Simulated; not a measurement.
# Charge state −1 of Na_Al in AlN (F-43m), part 2 of 2

Aim: the structure, spin and electronic states of Na_Al in AlN (F-43m) with charge −1. The model is a cell of 54 host atoms with 1 Al taken out and 1 Na put in.

Plane-wave PAW DFT, r2SCAN; relaxation and single points of a defect supercell at fixed charge in a uniform background.

So far: Set-up; Geometry, r2SCAN.

**3. Levels and charges at this geometry**

Level of this step: plane-wave PAW DFT, r2SCAN; single point of a charged defect supercell on the structure relaxed with r2SCAN; PAW set soft_1.

Defect states can disperse in a cell of this size, so the energy is taken again at a 2×2×2 shifted mesh, on the relaxed structure. This run also reports how far each state near the gap is spread, and the spin density at the nuclei.

The sampling is now a 2×2×2 shifted mesh.

qm1_M1.point/input.yaml reads:

```yaml
crystal:
  checkpoint: "../qm1_M1.relax.run"
  host: checkpoint
total_charge: -1
basis:
  ecutwfc: 500
  xc_grid: 2
hamiltonian:
  xc: r2scan
  pseudopotentials: { kind: paw, paw: { folder: soft_1 } }
kpoints:
  mp_grid: { grid: [2, 2, 2], shift: [0.5, 0.5, 0.5] }
magnetization:
  spin_polarized: true
  initial_magnetization: 1
  spin_locking: { lock_magnetization: hard }
scf:
  occupations: { method: fermi_dirac, width: 0.01 }
  max_iter: 60
output:
  forces: true
  eigenvalues: true
  charged_corrections:
    epsilon: 4.64
    static_epsilon: 8.51
    defect_position: [0.333333, 0.666667, 0.666667]
  eigenstates: { localisation: true }
  populations: true
  efg: {}
  band_densities: [{ bands: [v1, v1] }, { bands: [c1, c1] }]
  write_density: true
  write_potential: true
  volumetric_format: npy
checkpoint:
  read: "../qm1_M1.relax.run"
  write: "../qm1_M1.point.run"
  compress: false
  write_wavefunctions: false
  write_every: 100000
```

Run with:

```bash
$ dft run input.yaml --threads 4 --pin off --max-ram 7536MiB --backend cpu --events-out ev --progress --plain --runs-dir out
```

Numbers of over 12 decimals in the logs are rounded to 6 here.

Log:

```text
[...]
crystal.checkpoint: the structure is that of <dir>, a `relax` run, at its step 7: its result, under r2scan at a charge of -1 e; 54 atoms read, 0 with a starting moment; crystal.structure_sha256 for this input is
[...]
Crystal: 54 atoms, lattice volume = 563.102 Å³
Basis set: ecut = 500 eV, 14331 PW (Γ), exchange–correlation on 144×144×144 points (8 copies of the dense FFT grid, shifted against one another)
Bands: 166, of which v1, the nominal top of the filled ones, is band 112 counted from 1 (111 counted from 0)
Symmetry: 1 space group operations
[...]
k-points: 4 of 8 (time reversal used)
[...]
Stability of the state it starts from, as read at its close in the collinear treatment: not read, because the mixer in use, unlike msr1, does not test its closes by its own steps (another_mixer); its run was given moments
Starting moments: Σ|m| = 1 μB on 54 of 54 sites; this step starts from the density that it was given
[...]
SCF iter   1: F=—  HF=-26000.823379 eV  |F-HF|=—  |Δ(HF+E_count)|=         —  Δρ=3.84e-3 (↑1.71e-3 ↓3.84e-3)  dr2=1.89e-1  dr2_τ=3.26e-3  dr2_m=1.60e-2  M=1.000 μB ∫|m|=1.162 μB  β_m=1.20  ethr=8.32e-5  ⟨swp⟩=10.0  Hψ=8668  notcnv=0  defer=2
[...]
spin=Collinear: Kerker preconditioning applied to the charge; magnetization (m = ρ↑ − ρ↓) channel mixes plain (no charge-response kernel on spin).
SCF iter   2: F=—  HF=-26000.830286 eV  |F-HF|=—  |Δ(HF+E_count)|=   6.91e-3  Δρ=4.14e-3 (↑1.53e-3 ↓4.14e-3)  dr2=2.95e-1  dr2_τ=1.66e-3  dr2_m=1.38e-2  M=1.000 μB ∫|m|=1.156 μB  β_m=1.20  ethr=8.32e-5  ⟨swp⟩=2.4  Hψ=2381  notcnv=0  defer=81  κ⁻¹=1.0e0(r=1)
[...]
SCF iter  15: F=-26000.803742 eV  HF=-26000.803742 eV  |F-HF|=9.24e-10  |Δ(HF+E_count)|=  7.28e-11  Δρ=3.87e-7 (↑3.87e-7 ↓3.79e-7)  dr2=1.82e-9  dr2_τ=4.31e-11  dr2_m=6.26e-11  M=1.000 μB ∫|m|=1.145 μB  ethr=1.32e-11  ⟨swp⟩=6.0  Hψ=5432  notcnv=0
SCF 1 converged in 15 iterations: F = -26000.803742 eV  dr2 = 1.82e-9
[...]
this state was not tested for a lower state beside it, because the mixer in use, unlike msr1, does not test its closes by its own steps (another_mixer; see scf.mixing.algorithm and scf.lower_state_search)
SCF converged after 15 iterations
Magnetization: 1.0000 μB (112.0000 up, 111.0000 down)
Absolute magnetization: 1.1472 μB (∫|ρ↑−ρ↓|, with the PAW one-centre terms)
[...]
Per-site moments (μB) at R_I (Å): [(-1.1905495557539176e-5, 0.778135), (-0.00033542, 0.780745), (1.8466252272588704e-6, 0.779984), [... 51 left out ...]
Free energy (F): -26000.803742 eV
[...]
Internal energy: -26000.800474 eV  (E = F + TS)
E sigma→0 (E₀):  -26000.802108 eV
Entropy (-TS):   -0.003268 eV (-0.061 meV/atom)
Fermi energy:    7.799642 (↑ 9.264046, ↓ 7.799642) eV
[...]
--- Forces (eV/Å), atoms counted from 1 ---
  atom   1  Al     0.07176416     0.05088915     0.02990585
  atom   2  N     -0.05790393    -0.06205999    -0.04225976
  [... 10 atoms left out ...]
  atom  13  Al     0.10523552    -0.01724149    -0.07254397
  [... 4 atoms left out ...]
  atom  18  N     -0.05719069     0.02519545     0.02148423
  [... 4 atoms left out ...]
  atom  23  Al     0.10341845    -0.17464853     0.15009696
  [... 1 atom left out ...]
  atom  25  Al    -0.01591354     0.10649866    -0.07225853
  [... 4 atoms left out ...]
  atom  30  N      0.02433195    -0.05687641     0.02094475
  atom  31  Al     0.15336131     0.15290513    -0.14427409
  [... 2 atoms left out ...]
  atom  34  N      0.07140089     0.07022781    -0.10339366
  atom  35  Na    -0.01843196    -0.01944494     0.04604331
  atom  36  N     -0.08764863    -0.08843705    -0.11184623
  [... 16 atoms left out ...]
  atom  53  Al    -0.17550250     0.10425245     0.15174514
  [... 1 atom left out ...]
  max |Σ_I F_I| component: 2.17e-2 eV/Å
--- PAW observables at the nuclei: V_zz in 10²¹ V/m², potentials from the cell's mean, atoms counted from 1 ---
  [... 24 lines on atoms farther from the defect left out ...]
  atom  13  Al V_zz =    -1.856292   η = 0.0589   by run symmetry: allowed
            electrostatic potential = -1231.019041 V   contact ρ = 10108.389063 e/Å³   contact ρ_s (e/Å³): all electrons -0.042356, valence -0.043375
  [... 8 lines on atoms farther from the defect left out ...]
  atom  18  N  V_zz =    -1.155941   η = 0.2556   by run symmetry: allowed
[...]
atom  23  Al V_zz =    -1.824571   η = 0.5534   by run symmetry: allowed
[...]
atom  25  Al V_zz =    -1.857218   η = 0.0602   by run symmetry: allowed
[...]
atom  30  N  V_zz =    -1.157361   η = 0.2546   by run symmetry: allowed
[...]
atom  31  Al V_zz =    -2.044219   η = 0.1265   by run symmetry: allowed
[...]
atom  34  N  V_zz =    +5.291731   η = 0.0021   by run symmetry: allowed
[...]
atom  35  Na V_zz =    +1.377442   η = 0.0147   by run symmetry: allowed
[...]
atom  36  N  V_zz =    -1.628096   η = 0.1064   by run symmetry: allowed
[...]
atom  53  Al V_zz =    -1.826522   η = 0.5526   by run symmetry: allowed
[...]
--- Charged-cell corrections in eV (Makov–Payne, q = -1.000 e, ε = 4.640 of the electrons, 8.510 with the ions) ---
[...]
E_corr1          = +0.542727  (monopole, q²α_M/2εL)
  F Makov-Payne    = n/a  (the rows are of the electrons' constant alone; dft place-levels tells what screens the charge)
[...]
--- Band table (eV; the first three rows and the last of 8) ---
[...]
[... further k-points left out ...]
--- Löwdin populations: 54 sites ---
  site symbol       q [e]    m [muB]
     0     Al      1.9002    -0.0000
     1      N      6.0519    -0.0004
  [... 10 atoms left out ...]
    12     Al      1.9154    -0.0058
  [... 4 atoms left out ...]
    17      N      6.1089     0.1259
  [... 4 atoms left out ...]
    22     Al      1.9121    -0.0025
  [... 1 atom left out ...]
    24     Al      1.9154    -0.0058
  [... 4 atoms left out ...]
    29      N      6.1089     0.1258
    30     Al      1.9137    -0.0032
  [... 2 atoms left out ...]
    33      N      5.9203     0.5616
    34     Na      8.2121    -0.0056
    35      N      6.1293     0.0782
  [... 16 atoms left out ...]
    52     Al      1.9121    -0.0025
  [... 1 atom left out ...]
  spilling = 0.007917 (of n_electrons = 223.000000)
--- Band densities, each state counted as filled ---
  window                                       electrons  max residual (eV)  cut levels
  bands: [v1, v1]                    1.000000 + 1.000000             2.3e-4           0
  bands: [c1, c1]                    1.000000 + 1.000000             1.0e-4           0
```

Elapsed: 3.9 min, on 4 threads of Arm Neoverse N1, shared host; peak memory 3 GiB.

Under r2SCAN at a 2×2×2 shifted mesh the largest force component on this structure is 0.25 eV/Å, so it isn't at rest in these settings.

States next to the filling edge at the first k-point, on the run's own zero (eigenstates.tsv). The participation number counts the atoms that a state is spread over, of 54; bands count from 0.

| spin | band | energy (eV) | occupation | participation | largest share on | share |
| --- | --- | --- | --- | --- | --- | --- |
| down | 105 | 6.348 | 1.00 | 24.9 | N36 | 0.10 |
| down | 106 | 6.356 | 1.00 | 21.3 | N18 | 0.10 |
| down | 107 | 6.483 | 1.00 | 27.4 | N36 | 0.09 |
| down | 108 | 6.485 | 1.00 | 22.5 | N36 | 0.11 |
| down | 109 | 7.514 | 1.00 | 3.8 | N36 | 0.49 |
| down | 110 | 7.791 | 0.70 | 4.4 | N18 | 0.33 |
| down | 111 | 8.028 | 0.00 | 3.6 | N34 | 0.50 |
| down | 112 | 11.710 | 0.00 | 48.0 | Al9 | 0.03 |
| down | 113 | 11.827 | 0.00 | 47.9 | Al9 | 0.03 |
| down | 114 | 11.847 | 0.00 | 48.2 | Al11 | 0.03 |
| down | 115 | 11.981 | 0.00 | 52.0 | N2 | 0.03 |
| up | 106 | 6.318 | 1.00 | 26.1 | N18 | 0.07 |
| up | 107 | 6.442 | 1.00 | 27.3 | N36 | 0.08 |
| up | 108 | 6.461 | 1.00 | 22.4 | N36 | 0.11 |
| up | 109 | 6.888 | 1.00 | 9.1 | N34 | 0.23 |
| up | 110 | 7.314 | 1.00 | 4.7 | N36 | 0.42 |
| up | 111 | 7.480 | 1.00 | 4.6 | N18 | 0.32 |
| up | 112 | 11.702 | 0.00 | 48.1 | Al9 | 0.03 |
| up | 113 | 11.825 | 0.00 | 47.9 | Al9 | 0.03 |
| up | 114 | 11.841 | 0.00 | 48.2 | Al9 | 0.03 |
| up | 115 | 11.955 | 0.00 | 52.3 | N2 | 0.03 |
| up | 116 | 12.554 | 0.00 | 46.1 | Al33 | 0.04 |

Valence electrons by atom (Löwdin), nearest atoms first, with the excess over far atoms of the same element, which can also hold differences between inequivalent host sites (the log counts sites from 0):

| atom | distance from the centre (Å) | electrons | excess |
| --- | --- | --- | --- |
| Na35 | 0.06 | 8.212 | - |
| N36 | 2.11 | 6.129 | 0.075 |
| N30 | 2.13 | 6.109 | 0.055 |
| N18 | 2.13 | 6.109 | 0.055 |
| N34 | 2.22 | 5.920 | -0.134 |
| Al31 | 3.07 | 1.914 | 0.018 |
| Al25 | 3.08 | 1.915 | 0.020 |
| Al13 | 3.08 | 1.915 | 0.020 |

The largest moments in the atoms' spheres: N34 0.38, N18 0.08, N30 0.08, N36 0.05, N50 0.05, N20 0.05 μB.

Isotropic hyperfine couplings from the contact spin densities (Fermi contact term with core polarisation, no dipolar part), the largest:

| atom | isotope | distance from the centre (Å) | contact spin density (e/Å³) | A (MHz) |
| --- | --- | --- | --- | --- |
| N34 | 14N | 2.22 | 0.495 | 23.7 |
| Al51 | 27Al | 3.13 | -0.137 | -23.7 |
| Al21 | 27Al | 3.14 | -0.137 | -23.7 |
| Al33 | 27Al | 3.15 | -0.126 | -21.8 |
| Na35 | 23Na | 0.06 | -0.0805 | -14.1 |
| Al13 | 27Al | 3.08 | -0.0424 | -7.3 |
| Al25 | 27Al | 3.08 | -0.0423 | -7.3 |
| Al5 | 27Al | 3.10 | -0.0313 | -5.4 |
| Al47 | 27Al | 3.09 | -0.0313 | -5.4 |
| Al17 | 27Al | 3.10 | -0.0295 | -5.1 |

Spin density in the ac plane at fractional y = 0.667, through the centre, with atoms of Al and Na within 0.45 Å of it.

Ten even steps from '0' (-0.006 e/Å³) to '9' (0.085 e/Å³), each cell a mean:
```
00000000000000000000000000
00000000000000000000000000
00000000000000000000000000
10000000000000000000000000
00121000011100000000000000
00122100001210000000000000
00112101111111000000000000
00011101320011000000000000
00000000121000000000000000
00000000011000000000000000
00000000112110000000000000
00000000135531000000000000
00000000137962100000000000
00000000013762000000000000
00000000000010000000000000
00000000000000000000000000
00000000000011100000000000
00000000000000000000000000
00000000011000000011000000
00000000001110000011100000
00000000000110000011100000
00000000000000000000011000
00000000001110000000011100
00000000000110000000011100
```
Columns run along a (9.3 Å), rows up along c (9.3 Å). Atoms in or near the plane, at fractional coordinates: Al at (0.00, 0.00), Al at (0.00, 0.33), Al at (0.00, 0.67), Al at (0.33, 0.00), Al at (0.33, 0.33), Na at (0.33, 0.66), Al at (0.67, 0.00), Al at (0.67, 0.33), Al at (0.66, 0.67).

Valence density in the ac plane at fractional y = 0.667, through the centre, with atoms of Al and Na within 0.45 Å of it. It is the smooth field of the valence electrons, not physical close to the nuclei.

Ten steps, logarithmic in the rise over the least value, from '_' (0 e/Å³) to '@' (17 e/Å³), each cell a mean:
```
______........________..........________..........__
......__________..........________........______....
::::::..________..::::::::..____....::::::..______..
------::..______..::------::..__..::------::..____..
----==--::________..--====--::....::--====--::......
::--==--::....::::..::--==--::..__..::======--::....
..::----::..::**##++::::::--::..____..--------::..__
____........::##@@@@++..........______..::::::::..__
______..____..++@@@@##::______..________........____
......________..==**++::__________........________..
::::::..__________..::..________....::::::..______..
::------::________........______..::------::..____..
::--====--::..__....::::::....__..::--====--::..__..
::--======::..__..::--------::..__..::======--::....
..::--------::____..::------::..____..--------::..__
____..::::::..______..::----::..______..::::::::..__
______........________..........________..........__
........________..........______..........________..
::::::....______..::::::..______....::::::..______..
::------::______..::----::..____..::------::..____..
::--====--::..__..::======::..__..::--====--::..__..
::--======::..__..::--====--::..__..::======--::....
..::--------::____..::------::..____..--------::..__
____..::::::..______..::::::::..______..::::::::..__
```
Columns run along a (9.3 Å), rows up along c (9.3 Å). Atoms in or near the plane, at fractional coordinates: Al at (0.00, 0.00), Al at (0.00, 0.33), Al at (0.00, 0.67), Al at (0.33, 0.00), Al at (0.33, 0.33), Na at (0.33, 0.66), Al at (0.67, 0.00), Al at (0.67, 0.33), Al at (0.66, 0.67).

Electrostatic potential energy in the ac plane at fractional y = 0.667, through the centre, with atoms of Al and Na within 0.45 Å of it. With pseudopotentials it is smooth inside the atoms' cores, unlike the true potential.

Ten even steps from '0' (-8 eV) to '9' (17 eV), each cell a mean:
```
86136631694156622771266514
11036763121146752110257651
42356776532357776432467776
65567777776567766665567677
64367777776446644552156545
24457754467645411133025201
42467730015776315523445126
93267740001677417961466228
85046761000467622761266513
11036775200467752110256641
43356777654667776433467765
65467766776677666665567666
64126655566666644552156545
24204520145556410133025201
31445402413445403413445115
93156514971356515961466228
85036631693157632782156513
11036652121157762121156641
32356766422356776422356765
65466666665567666664566666
64126655563146545652156545
24204520134115410143025300
21445412412445304313455214
93256514981366407961466328
```
Columns run along a (9.3 Å; values clipped at the 3rd and 97th percentile), rows up along c (9.3 Å). Atoms in or near the plane, at fractional coordinates: Al at (0.00, 0.00), Al at (0.00, 0.33), Al at (0.00, 0.67), Al at (0.33, 0.00), Al at (0.33, 0.33), Na at (0.33, 0.66), Al at (0.67, 0.00), Al at (0.67, 0.33), Al at (0.66, 0.67).

From the caveats of place-levels on the r2SCAN run of this state at a 2×2×2 shifted mesh, each cut to its opening words:

- charge −1 (1 μB): it parts from the run at its places by a charge that spreads by about 1.5 Å along one vector (1.3 Å or more is wide), by its potential at epsilon 4.64, taken [...]
- charge −1 (1 μB): its alignment with the host at atomic sites is doubtful: the mean over the far sites moves by +0.2253 eV from their farther parts to their nearer, more than [...]
- charge −1 (1 μB): the host's ions (past the first shell or, of a walk that freed a part, those that it held) aren't shown at rest: they stand up to 0.059 Å off their sites, 0.35 [...]
- charge −1 (1 μB): flagged: stability check not made

**4. What came out**

```yaml
charge: −1
total_moment: 1.00 μB, locked in the input
energy_gained_in_the_first_finished_relaxation_of_this_state_as_set_up: 3.35 eV, from the randomly displaced start
largest_displacement_from_the_ideal_sites: 0.33 Å
neighbours_of_na35: N 2.14, N 2.14, N 2.14, N 2.16, Al 3.09, Al 3.09, Al 3.09, Al 3.09, Al 3.09, Al 3.10, Al 3.10, Al 3.10, Al 3.10, Al 3.12 Å
correction_by_place_levels_image_charge_and_alignment_r2scan: 0.35 eV
move_of_na35_off_its_site: 0.06 Å
states_at_the_filling_edge: filled in part
largest_moment_in_an_atom_s_sphere: 0.38 μB on N34
```

At charge −1 the cell relaxes by 3.35 eV from its start (a figure that depends in part on that start) in its first finished relaxation; after the last one (r2SCAN) atoms stand up to 0.33 Å from the ideal sites. place-levels (r2SCAN) holds charge −1 at 1 μB, and puts (0/−1) at 1.37 eV and (−1/−2) at 1.94 eV above the valence top, with a gap of 3.92 eV. The energy fell by 3.354 eV from the randomly displaced start; against the sites as typed, N34 ends farthest off, by 0.33 Å, once the mean shift is taken out. Against a neutral run at the same places, place-levels reads the difference in charge as wide (1.49 Å where it is widest against the cell, wide from 1.31 Å); the carrier so read can be that of either run. Under r2SCAN at a 2×2×2 shifted mesh, some levels at the filling edge are filled in part, under a smearing of 0.01 eV. What this leaves open: r2SCAN makes the gap too small and tends to spread out bound carriers; force components of up to 0.25 eV/Å remain in a run at the final settings.

[Logs are printed without paths, hosts, clocks, repeated set-up lines and the standing remarks that a program may print on its own settings, such as how far it seeks lower states.]

[Hosts, paths, dates, database ids (printed as entryN), source tags and the programs' standing remarks are cut or masked in the printed files.]

[A defect's name tells the site on which it was built; relaxed atoms can leave that site.]

[For some hosts the program warned that the k-mesh of the response run may be too coarse for force constants and the static dielectric constant; such warnings are not shown here.]
